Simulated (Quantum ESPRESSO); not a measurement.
# Monolayer T-MgI2, strain +1 %: surface electronic structure, part 2 of 3

Wanted: the bands by layer, the work function or ionisation potential, and valence spectra of monolayer T-MgI2, strain +1 %. Spin–orbit coupling is left out of the bands unless a step names it.

Quantum ESPRESSO 7.5; DFT, PBEsol, plane waves, ultrasoft GBRV pseudopotentials, scalar-relativistic.

So far, gap on the k-mesh (eV): step 2 (relaxation) 3.67.

**3. Self-consistent run**

The self-consistent run comes first.

Input file scf.in:

```
&control
  calculation = 'scf'
  prefix = 'pes'
  outdir = './tmp'
  pseudo_dir = './pp'
  tprnfor = .true.
/
&system
  ibrav = 0
  nat = 3
  ntyp = 2
  ecutwfc = 40.0
  ecutrho = 200.0
  occupations = 'smearing'
  nbnd = 20
  smearing = 'fd'
  degauss = 0.00147
/
&electrons
  conv_thr = 1.8e-08
  mixing_beta = 0.3
  electron_maxstep = 120
  mixing_mode = 'local-TF'
/
ATOMIC_SPECIES
I 126.9045 i_pbesol_v1.uspp.F.UPF
Mg 24.3050 mg_pbesol_v1.4.uspp.F.UPF
CELL_PARAMETERS angstrom
 4.181400080 0.000000000 0.000000000
 -2.090700040 3.621197000 0.000000000
 0.000000000 0.000000000 18.439999430
ATOMIC_POSITIONS crystal
I 0.333333330 0.666666670 0.588912360
Mg 0.000000000 0.000000000 0.500000000
I 0.666666670 0.333333330 0.411087640
K_POINTS automatic
6 6 1 0 0 0
```

The run is started by

```
OMP_NUM_THREADS=1 mpirun -n 8 pw.x -nk 4 -in scf.in > scf.out
```

What it wrote:

```text
[banner, memory and clock lines left out]
Program PWSCF v.7.5 starts

          URL

     Message from routine setup:
     using ibrav=0 with symmetry is DISCOURAGED, use correct ibrav instead

     bravais-lattice index     =            0
     lattice parameter (alat)  =       7.9017  a.u.
     unit-cell volume          =    1884.2190 (a.u.)^3
     number of atoms/cell      =            3
     number of atomic types    =            2
     number of electrons       =        24.00
     number of Kohn-Sham states=           20
     kinetic-energy cutoff     =      40.0000  Ry
     charge density cutoff     =     200.0000  Ry
     scf convergence threshold =      1.8E-08
     mixing beta               =       0.3000
     number of iterations used =            8  local-TF  mixing
     Exchange-correlation= SLA  PW   PSX  PSC
                           (   1   4  10   8   0   0   0)

     celldm(1)=   7.901701  celldm(2)=   0.000000  celldm(3)=   0.000000
     celldm(4)=   0.000000  celldm(5)=   0.000000  celldm(6)=   0.000000

     crystal axes: (cart. coord. in units of alat)
               a(1) = (   1.000000   0.000000   0.000000 )
               a(2) = (  -0.500000   0.866025   0.000000 )
               a(3) = (   0.000000   0.000000   4.410006 )

     reciprocal axes: (cart. coord. in units 2 pi/alat)
               b(1) = (  1.000000  0.577351 -0.000000 )
               b(2) = (  0.000000  1.154701  0.000000 )
               b(3) = (  0.000000 -0.000000  0.226757 )

     PseudoPot. # 1 for I  read from file:
     ./pp/i_pbesol_v1.uspp.F.UPF
     Pseudo is Ultrasoft + core correction, Zval =  7.0
     Generated by new atomic code, or converted to UPF format
     Using radial grid of  893 points,  6 beta functions with:
                l(1) =   0
                l(2) =   0
                l(3) =   1
                l(4) =   1
                l(5) =   2
                l(6) =   2
     Q(r) pseudized with  8 coefficients,  rinner =    1.500   1.500   1.500
                                                       1.500   1.500

     PseudoPot. # 2 for Mg read from file:
     ./pp/mg_pbesol_v1.4.uspp.F.UPF
     Pseudo is Ultrasoft, Zval = 10.0
     Generated by new atomic code, or converted to UPF format
     Using radial grid of  821 points,  7 beta functions with:
                l(1) =   0
                l(2) =   0
                l(3) =   0
                l(4) =   1
                l(5) =   1
                l(6) =   2
                l(7) =   2
     Q(r) pseudized with  8 coefficients,  rinner =    1.200   1.200   1.200
                                                       1.200   1.200

     atomic species   valence    mass     pseudopotential
     I                 7.00   126.90450     I ( 1.00)
     Mg               10.00    24.30500     Mg( 1.00)

     12 Sym. Ops., with inversion, found

   Cartesian axes

     site n.     atom                  positions (alat units)
         1        I      tau(   1) = (  -0.0000000   0.5773500   2.5971070  )
         2        Mg     tau(   2) = (   0.0000000   0.0000000   2.2050030  )
         3        I      tau(   3) = (   0.5000000   0.2886750   1.8128990  )

     number of k points=     7  Fermi-Dirac smearing, width (Ry)=  0.0015
                       cart. coord. in units 2pi/alat
        k(    1) = (   0.0000000   0.0000000   0.0000000), wk =   0.0555556
        k(    2) = (   0.0000000   0.1924502   0.0000000), wk =   0.3333333
        k(    3) = (   0.0000000   0.3849004   0.0000000), wk =   0.3333333
        k(    4) = (   0.0000000  -0.5773505   0.0000000), wk =   0.1666667
        k(    5) = (   0.1666667   0.2886753   0.0000000), wk =   0.3333333
        k(    6) = (   0.1666667   0.4811254   0.0000000), wk =   0.6666667
        k(    7) = (   0.3333333   0.5773505   0.0000000), wk =   0.1111111

     Dense  grid:    89947 G-vectors     FFT dimensions: (  36,  36, 160)

     Smooth grid:    64389 G-vectors     FFT dimensions: (  32,  32, 144)

     Check: negative core charge=   -0.000002

     Initial potential from superposition of free atoms

     starting charge      23.6996, renormalised to      24.0000

     negative rho (up, down):  4.462E-04 0.000E+00
     Starting wfcs are   13 randomized atomic wfcs +    7 random wfcs

     per-process dynamical memory:    37.2 Mb

     Self-consistent Calculation

     iteration #  1     ecut=    40.00 Ry     beta= 0.30
     Davidson diagonalization with overlap
     ethr =  1.00E-02,  avg # of iterations =  8.6

     Threshold (ethr) on eigenvalues was too large:
     Diagonalizing with lowered threshold

     Davidson diagonalization with overlap
     ethr =  2.77E-04,  avg # of iterations =  3.3

     negative rho (up, down):  1.581E-04 0.000E+00

     total energy              =    -255.62942779 Ry
     estimated scf accuracy    <       0.06661487 Ry

     iteration #  2     ecut=    40.00 Ry     beta= 0.30
     Davidson diagonalization with overlap
     ethr =  2.78E-04,  avg # of iterations =  1.0

     negative rho (up, down):  8.982E-07 0.000E+00

     total energy              =    -255.60006139 Ry
     estimated scf accuracy    <       0.04648389 Ry

     iteration #  3     ecut=    40.00 Ry     beta= 0.30
     Davidson diagonalization with overlap
     ethr =  1.94E-04,  avg # of iterations =  2.0

     negative rho (up, down):  4.915E-08 0.000E+00

     total energy              =    -255.60606682 Ry
     estimated scf accuracy    <       0.00332132 Ry

     iteration #  4     ecut=    40.00 Ry     beta= 0.30
     Davidson diagonalization with overlap
     ethr =  1.38E-05,  avg # of iterations =  5.4

     negative rho (up, down):  5.104E-08 0.000E+00

     total energy              =    -255.60628818 Ry
     estimated scf accuracy    <       0.00035551 Ry

     iteration #  5     ecut=    40.00 Ry     beta= 0.30
     Davidson diagonalization with overlap
     ethr =  1.48E-06,  avg # of iterations =  3.4

     negative rho (up, down):  1.025E-05 0.000E+00

     total energy              =    -255.60630206 Ry
     estimated scf accuracy    <       0.00007794 Ry

     iteration #  6     ecut=    40.00 Ry     beta= 0.30
     Davidson diagonalization with overlap
     ethr =  3.25E-07,  avg # of iterations =  2.6

     negative rho (up, down):  8.789E-06 0.000E+00

     total energy              =    -255.60631889 Ry
     estimated scf accuracy    <       0.00000766 Ry

     iteration #  7     ecut=    40.00 Ry     beta= 0.30
     Davidson diagonalization with overlap
     ethr =  3.19E-08,  avg # of iterations =  2.9

     negative rho (up, down):  8.350E-05 0.000E+00

     total energy              =    -255.60631979 Ry
     estimated scf accuracy    <       0.00000135 Ry

     iteration #  8     ecut=    40.00 Ry     beta= 0.30
     Davidson diagonalization with overlap
     ethr =  5.63E-09,  avg # of iterations =  2.9

     negative rho (up, down):  9.378E-05 0.000E+00

     total energy              =    -255.60632010 Ry
     estimated scf accuracy    <       0.00000012 Ry

     iteration #  9     ecut=    40.00 Ry     beta= 0.30
     Davidson diagonalization with overlap
     ethr =  5.18E-10,  avg # of iterations =  3.1

     negative rho (up, down):  9.732E-05 0.000E+00

     total energy              =    -255.60632015 Ry
     estimated scf accuracy    <       0.00000003 Ry

     iteration # 10     ecut=    40.00 Ry     beta= 0.30
     Davidson diagonalization with overlap
     ethr =  1.33E-10,  avg # of iterations =  2.0

     negative rho (up, down):  8.006E-05 0.000E+00

     End of self-consistent calculation

          k = 0.0000 0.0000 0.0000 (  7973 PWs)   bands (ev):

   -77.7283 -44.6825 -44.6809 -44.6809 -14.8745 -14.3074  -5.9352  -3.5507
    -3.3175  -3.3175  -3.0139  -3.0139   1.0268   1.7872   2.8448   3.0860
     3.6536   3.6536   3.8335   5.0630

          k = 0.0000 0.1925 0.0000 (  8016 PWs)   bands (ev):

   -77.7283 -44.6825 -44.6811 -44.6809 -14.7418 -14.2327  -5.8403  -4.3485
    -3.7679  -3.6120  -3.4163  -3.0857   1.6936   2.4195   3.0516   3.1650
     3.5307   4.1186   4.1589   4.6041

          k = 0.0000 0.3849 0.0000 (  8044 PWs)   bands (ev):

   -77.7282 -44.6824 -44.6816 -44.6810 -14.4303 -14.0941  -6.0615  -5.4813
    -4.4345  -4.0341  -3.4787  -3.3126   1.0722   2.4794   3.0690   3.9785
     4.0345   4.5276   4.7340   5.0701

          k = 0.0000-0.5774 0.0000 (  8074 PWs)   bands (ev):

   -77.7282 -44.6823 -44.6818 -44.6811 -14.2191 -14.0587  -6.4957  -5.8476
    -4.2962  -4.2077  -3.6321  -3.4305   0.6512   2.4526   2.7252   3.7407
     4.4974   5.4129   5.4809   5.8181

          k = 0.1667 0.2887 0.0000 (  8032 PWs)   bands (ev):

   -77.7283 -44.6824 -44.6814 -44.6810 -14.5179 -14.1246  -5.8588  -5.0755
    -4.6497  -3.7810  -3.6802  -3.3380   1.8201   3.0515   3.1806   3.6045
     4.0369   4.2027   4.4224   4.5925

          k = 0.1667 0.4811 0.0000 (  8071 PWs)   bands (ev):

   -77.7282 -44.6823 -44.6817 -44.6812 -14.2338 -14.0466  -6.2581  -5.6367
    -4.8218  -4.3505  -3.8185  -3.4756   1.3647   3.1261   3.4627   3.7174
     4.2892   4.8872   5.5039   5.6964

          k = 0.3333 0.5774 0.0000 (  8094 PWs)   bands (ev):

   -77.7282 -44.6823 -44.6815 -44.6815 -14.0771 -14.0771  -6.1362  -5.4384
    -5.4384  -4.8727  -3.6835  -3.6835   1.5544   3.5884   3.5884   4.8780
     5.2145   5.3255   5.3255   5.5706

     the Fermi energy is    -1.8519 ev

!    total energy              =    -255.60632016 Ry
     estimated scf accuracy    <          5.4E-09 Ry
     smearing contrib. (-TS)   =       0.00000000 Ry
     internal energy E=F+TS    =    -255.60632016 Ry

     The total energy is F=E-TS. E is the sum of the following terms:
     one-electron contribution =    -538.55767801 Ry
     hartree contribution      =     267.72765107 Ry
     xc contribution           =    -112.43516607 Ry
     ewald contribution        =     127.65887284 Ry

     convergence has been achieved in  10 iterations

     negative rho (up, down):  8.006E-05 0.000E+00

     Forces acting on atoms (cartesian axes, Ry/au):

     atom    1 type  1   force =     0.00000000    0.00000000    0.00189118
     atom    2 type  2   force =     0.00000000   -0.00000000    0.00000000
     atom    3 type  1   force =     0.00000000   -0.00000000   -0.00189118

     Total force =     0.002675     Total SCF correction =     0.000125

     XML data file, charge density, pseudopotentials, collected wavefunctions

                                        0.00s GPU  (      93 calls)
```

Wall time 6.7 s (8 MPI ranks of Arm Neoverse V1, shared host).

Numbers from this step:

| Quantity | Value |
| --- | --- |
| free energy | -3477.7012 eV |

**4. Planar potential and vacuum level**

pp.x writes the bare plus Hartree potential and average.x takes its planar mean, whose flat part in the vacuum is the vacuum level.

Input file pp.in:

```
&inputpp
  prefix = 'pes'
  outdir = './tmp'
  filplot = 'v.dat'
  plot_num = 11
/
```

Input file average.in:

```
1
v.dat
1.0
400
3
3.779
```

The run is started by

```
OMP_NUM_THREADS=1 pp.x -in pp.in > pp.out
OMP_NUM_THREADS=1 average.x < average.in > average.out
```

What it wrote:

```text
[banner, memory and clock lines left out]
Program POST-PROC v.7.5 starts

          URL

     ./tmp/pes.save/

     IMPORTANT: XC functional enforced from input :
     Exchange-correlation= PBESOL
                           (   1   4  10   8   0   0   0)
     Any further DFT definition will be discarded
     Please, verify this is what you really want

     G-vector sticks info

     Check: negative core charge=   -0.000002

     negative rho (up, down):  8.006E-05 0.000E+00

     Calling punch_plot, plot_num =  11
     Writing data to file  v.dat
     Message from routine chdens:
     namelist plot not found or invalid, exiting
```

Elapsed: 2.3 s, on 1 MPI rank.

This step gave:

```
ionisation potential, upper face                                    : 6.503 eV
upper vacuum level less the lowest empty level (Kohn–Sham affinity) : 2.838 eV
ionisation potential, lower face                                    : 6.503 eV
```

From the valence-band maximum. Table of planar mean, electrostatic potential by z:

z (Å), planar mean, electrostatic potential (eV) and a bar from the least value:
```
      0.0        6.5 ##############################
      0.5        6.5 ##############################
      1.0        6.5 ##############################
      1.5        6.5 ##############################
      2.0        6.5 ##############################
      2.5        6.5 ##############################
      3.0        6.5 ##############################
      3.5        6.5 ##############################
      4.0        6.5 ##############################
      4.5        6.5 ##############################
      5.0        6.5 ##############################
      5.5        6.4 ##############################
      6.0        6.0 #############################
      6.5        4.4 ##########################
      7.0       -2.8 #############
      7.5      -10.2 
      8.0       -7.1 ######
      8.5       -0.8 #################
      9.0       -3.0 #############
      9.5       -2.6 ##############
     10.0       -1.2 ################
     10.5       -7.9 ####
     11.0       -9.8 #
     11.5       -1.6 ###############
     12.0        4.7 ###########################
     12.5        6.1 #############################
     13.0        6.4 ##############################
     13.5        6.5 ##############################
     14.0        6.5 ##############################
     14.5        6.5 ##############################
     15.0        6.5 ##############################
     15.5        6.5 ##############################
     16.0        6.5 ##############################
     16.5        6.5 ##############################
     17.0        6.5 ##############################
     17.5        6.5 ##############################
     18.0        6.5 ##############################
```

(Part 2 of 3 ends here.)

[Logs are printed without paths, hosts, clocks, repeated set-up lines and the standing remarks that a program may print on its own settings, such as how far it seeks lower states.]

[Hosts, paths, dates, database ids (printed as entryN), source tags and the programs' standing remarks are cut or masked in the printed files.]

[Maps of the electrostatic potential energy from the unnamed code leave out the sawtooth potential of an applied field or a dipole correction, so their vacuum need not be flat; work functions include it.]
